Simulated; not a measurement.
# The substitutional impurity Zn_C in C (Fd-3m) at charge 0, part 2 of 2

One charge state (0) of a substitutional impurity in C (Fd-3m), run in a cell of 128 host atoms with 1 C taken out and 1 Zn put in.

Plane-wave PAW DFT, PBEsol; relaxation and single points of a defect supercell.

So far: The structure; Relaxation, PBEsol.

**3. Single point on the relaxed structure**

Level of this step: plane-wave PAW DFT, PBEsol; single point of a neutral defect supercell on the structure relaxed with PBEsol; PAW set soft_1.

Defect states can disperse in a cell of this size, so the energy is taken again at a 2×2×2 shifted mesh, on the relaxed structure. This run also reports how far each state near the gap is spread.

The sampling is now a 2×2×2 shifted mesh.

Input file q0.point/input.yaml:

```yaml
crystal:
  checkpoint: "../q0.relax.run"
  host: checkpoint
basis:
  ecutwfc: 420
  xc_grid: 2
hamiltonian:
  xc: pbesol
  pseudopotentials: { kind: paw, paw: { folder: soft_1 }, xc_functional: pbe }
kpoints:
  mp_grid: { grid: [2, 2, 2], shift: [0.5, 0.5, 0.5] }
scf:
  occupations: { method: fermi_dirac, width: 0.01 }
  max_iter: 80
output:
  forces: true
  eigenvalues: true
  charged_corrections:
    epsilon: 5.87
    static_epsilon: 5.87
    defect_position: [0.5, 0.5, 0.5]
  eigenstates: { localisation: true }
  populations: true
  band_densities: [{ bands: [v1, v1] }, { bands: [c1, c1] }]
  write_density: true
  write_potential: true
  volumetric_format: npy
checkpoint:
  read: "../q0.relax.run"
  write: "../q0.point.run"
  compress: false
  write_wavefunctions: false
  write_every: 100000
```

Run with:

```console
> dft run input.yaml --threads 4 --pin off --max-ram 15073MiB --backend cpu --events-out ev --progress --plain --runs-dir out
```

Numbers of over 12 decimals in the logs are rounded to 6 here.

What it wrote:

```text
[...]
crystal.checkpoint: the structure is that of <dir>, a `relax` run, at its step 9: its result, under pbesol at a charge of 0 e; 128 atoms read, 0 with a starting moment; crystal.structure_sha256 for this input is
[...]
Crystal: 128 atoms, lattice volume = 718.100 Å³
Basis set: ecut = 420 eV, 14163 PW (Γ), exchange–correlation on 144×144×144 points (8 copies of the dense FFT grid, shifted against one another)
Bands: 388, of which v1, the nominal top of the filled ones, is band 260 counted from 1 (259 counted from 0)
Symmetry: 1 space group operations
[...]
k-points: 4 of 8 (time reversal used)
[...]
Stability of the state it starts from, as read at its close in the unpolarized treatment: not read negative (Ritz values of 1 − χ₀K, real part plus size of imaginary part, from 1.3 to 12, by its mixing steps under no symmetry)
[...]
iter 1 solved again at ethr=1.08e-4 eV; its pass at ethr=3.10e-3 eV (dr2=5.61e-1 eV) is discarded
[...]
SCF iter   9: F=-34597.944814 eV  HF=-34597.944814 eV  |F-HF|=4.86e-9  |Δ(HF+E_count)|=   3.48e-8  Δρ=9.79e-7  dr2=8.45e-9  ethr=1.92e-11  ⟨swp⟩=15.5  Hψ=12001  notcnv=0
SCF 1 converged in 9 iterations: F = -34597.944814 eV  dr2 = 8.45e-9
[...]
SCF converged after 9 iterations
Free energy (F): -34597.944814 eV
[...]
Internal energy: -34597.938592 eV  (E = F + TS)
E sigma→0 (E₀):  -34597.941703 eV
Entropy (-TS):   -0.006222 eV (-0.049 meV/atom)
Fermi energy:    14.520818 eV
[...]
--- Forces (eV/Å), atoms counted from 1 ---
  atom   1  C      0.03502181     0.03665311     0.03499269
  atom   2  C     -0.03800226    -0.02449694    -0.03859977
  [... 51 atoms left out ...]
  atom  54  C      0.11834565    -0.32726218     0.19367321
  [... 6 atoms left out ...]
  atom  61  C      0.01918976     0.02389429    -0.20061189
  [... 16 atoms left out ...]
  atom  78  C      0.32956267     0.11767467     0.35052226
  atom  79  C     -0.20013713     0.18778328    -0.11191235
  [... 4 atoms left out ...]
  atom  84  C      0.18043854    -0.32033562     0.13251294
  atom  85  Zn    -0.21287391     0.15186841    -0.24389367
  atom  86  C      0.08562030     0.17356930     0.10266944
  [... 4 atoms left out ...]
  atom  91  C     -0.18853754     0.03105352     0.00946749
  [... 17 atoms left out ...]
  atom 109  C     -0.11217456     0.19011647    -0.21193656
  [... 7 atoms left out ...]
  atom 117  C     -0.11220320    -0.02658888    -0.04844880
  [... 11 atoms left out ...]
  max |Σ_I F_I| component: 4.57e-5 eV/Å
--- Band table (eV) ---
[...]
[... further k-points left out ...]
--- Löwdin populations: 128 sites ---
  site symbol       q [e]
     0      C      3.9872
     1      C      3.9869
  [... 51 atoms left out ...]
    53      C      4.3271
  [... 6 atoms left out ...]
    60      C      3.9938
  [... 16 atoms left out ...]
    77      C      4.2970
    78      C      3.9941
  [... 4 atoms left out ...]
    83      C      4.3293
    84     Zn     10.4135
    85      C      4.3646
  [... 4 atoms left out ...]
    90      C      3.9937
  [... 17 atoms left out ...]
   108      C      3.9942
  [... 7 atoms left out ...]
   116      C      3.9907
  [... 11 atoms left out ...]
  spilling = 0.003686 (of n_electrons = 520.000000)
--- Band densities, each state counted as filled ---
  window                                       electrons  max residual (eV)  cut levels
  bands: [v1, v1]                               2.000000             2.4e-9           0
  bands: [c1, c1]                               2.000000             2.5e-4           0
```

Wall time 2.2 min (4 threads of Arm Neoverse V1, shared host); peak memory 5.1 GiB; 8.5 min of CPU time.

Under PBEsol at a 2×2×2 shifted mesh the largest force component on this structure is 0.35 eV/Å, so it isn't at rest in these settings.

From eigenstates.tsv, first k-point; energies on the run's zero. The participation number counts the atoms that a state is spread over, of 128; bands count from 0.

```csv
spin,band,energy (eV),occupation,participation,largest share on,share
both,254,12.325,2.00,112.1,C106,0.01
both,255,12.729,2.00,111.5,C86,0.02
both,256,13.171,2.00,106.4,C78,0.03
both,257,13.175,2.00,104.2,C54,0.03
both,258,14.308,2.00,9.2,C86,0.27
both,259,14.513,1.37,11.2,C84,0.18
both,260,14.806,0.00,12.9,C78,0.19
both,261,18.148,0.00,116.6,C77,0.01
both,262,18.191,0.00,117.3,C120,0.01
both,263,18.215,0.00,115.8,C43,0.02
both,264,18.239,0.00,116.9,C95,0.01
```

Löwdin populations of the atoms near the centre, and their excess over far atoms of the same element, which can also hold differences between inequivalent host sites (the log counts sites from 0):

```csv
atom,distance from the centre (Å),electrons,excess
Zn85,0.02,10.413,-
C86,1.79,4.365,0.378
C78,1.79,4.297,0.310
C84,1.79,4.329,0.342
C54,1.79,4.327,0.340
C109,2.52,3.994,0.007
C79,2.52,3.994,0.007
C91,2.53,3.994,0.007
```

Valence density in the ac plane at fractional y = 0.500, through the centre, with atoms of C and Zn within 0.45 Å of it. It is the smooth field of the valence electrons, not physical close to the nuclei.

Ten steps, logarithmic in the rise over the least value, from '0' (0 e/Å³) to '9' (25 e/Å³), each cell a mean:
```
4421123442112344211234421123
3321002332100233210023321002
2332101233200123320012332001
2333222233322223332222333222
3333333333333333333333333333
4322234432223444322344432234
4321123432102344211234421123
3321002332000133210023321002
2332001332100112321012332001
2333222333222222322222333222
3333333333224663223333333333
4432234432125996212344432234
4421123432102797310234421123
3321002332100244210013321001
2332001233200012210002332001
2333222233321122322112333222
3333333333333333333333333333
4432234443223444333344432234
4421123442112344321234431123
3321002332100233210023431001
2332001233200123310012332001
2333222233322223332222333222
3333333333333333333333333333
4332234433223444322344432334
```
Columns run along a (10.1 Å), rows up along c (10.1 Å). Atoms in or near the plane, at fractional coordinates: C at (0.00, 0.00), C at (0.00, 0.25), C at (0.00, 0.50), C at (0.00, 0.75), C at (0.25, 0.00), C at (0.25, 0.25), C at (0.25, 0.50), C at (0.24, 0.76), C at (0.50, 0.00), C at (0.50, 0.25), Zn at (0.50, 0.50), C at (0.50, 0.75), C at (0.75, 0.00), C at (0.76, 0.24) and more.

Electrostatic potential energy in the ac plane at fractional y = 0.500, through the centre, with atoms of C and Zn within 0.45 Å of it. With pseudopotentials it is smooth inside the atoms' cores, unlike the true potential.

Ten even steps from '0' (-48 eV) to '9' (14 eV), each cell a mean:
```
1279984127998412799841279984
7689999768999976899987689999
8779999877999987799998779999
8657888865798886579888657888
5766742576686357668635766853
0488840058896103888510488850
1379984148998412799841279984
7689998779999976899997689999
8779999778999998899999779999
8657988766887688778888656888
5766853577873126888635766763
0488850048983001699610488851
1279984137996200499841279984
7689998768999743599997689999
8779999877999998899999789999
8656998864699998789999657998
5766863576686457668756766863
0488850048885104778610488850
1279984127998412799840179984
6689998768999866899986579999
8779999877999987799999779999
8657988865698886579988656888
5766863576686357568645766763
0488850048885004888500488850
```
Columns run along a (10.1 Å; values clipped at the 3rd and 97th percentile), rows up along c (10.1 Å). Atoms in or near the plane, at fractional coordinates: C at (0.00, 0.00), C at (0.00, 0.25), C at (0.00, 0.50), C at (0.00, 0.75), C at (0.25, 0.00), C at (0.25, 0.25), C at (0.25, 0.50), C at (0.24, 0.76), C at (0.50, 0.00), C at (0.50, 0.25), Zn at (0.50, 0.50), C at (0.50, 0.75), C at (0.75, 0.00), C at (0.76, 0.24) and more.

**4. Summary of results**

- charge: 0
- total moment: none, the run has no spin polarisation
- energy over the lowest state of this charge, uncorrected: 0.05 eV
- energy gained in the first finished relaxation of this state as set up: 15.41 eV, from the randomly displaced start
- largest displacement from the ideal sites: 0.26 Å
- neighbours of Zn85: C 1.78, C 1.79, C 1.79, C 1.81, C 2.52, C 2.52, C 2.53, C 2.53, C 2.53, C 2.54, C 2.54, C 2.54, C 2.57 Å
- move of Zn85 off its site: 0.02 Å
- states at the filling edge: filled in part

What this shows: At charge 0 the cell relaxes by 15.41 eV from its start (a figure that depends in part on that start) in its first finished relaxation; after the last one (PBEsol) atoms stand up to 0.26 Å from the ideal sites. place-levels (PBEsol) holds charge 0 at 2 μB (lowest) and 0 μB (0.05 eV over the lowest), and puts (+1/0) at 0.39 eV and (0/−1) at 1.49 eV above the valence top, with a gap of 4.02 eV. Another run of this charge, with another spin or start, lies 0.05 eV lower under PBEsol at a 2×2×2 shifted mesh, a margin that sampling or further relaxation can turn. The energy fell by 15.405 eV from the randomly displaced start; against the sites as typed, C78 ends farthest off, by 0.26 Å, once the mean shift is taken out. Under PBEsol at a 2×2×2 shifted mesh, some levels at the filling edge are filled in part, under a smearing of 0.01 eV. Keep in mind: PBEsol makes the gap too small and tends to spread out bound carriers; force components of up to 0.35 eV/Å remain in a run at the final settings.

[Logs are printed without paths, hosts, clocks, repeated set-up lines and the standing remarks that a program may print on its own settings, such as how far it seeks lower states.]

[Hosts, paths, dates, database ids (printed as entryN), source tags and the programs' standing remarks are cut or masked in the printed files.]

[A defect's name tells the site on which it was built; relaxed atoms can leave that site.]

[For some hosts the program warned that the k-mesh of the response run may be too coarse for force constants and the static dielectric constant; such warnings are not shown here.]
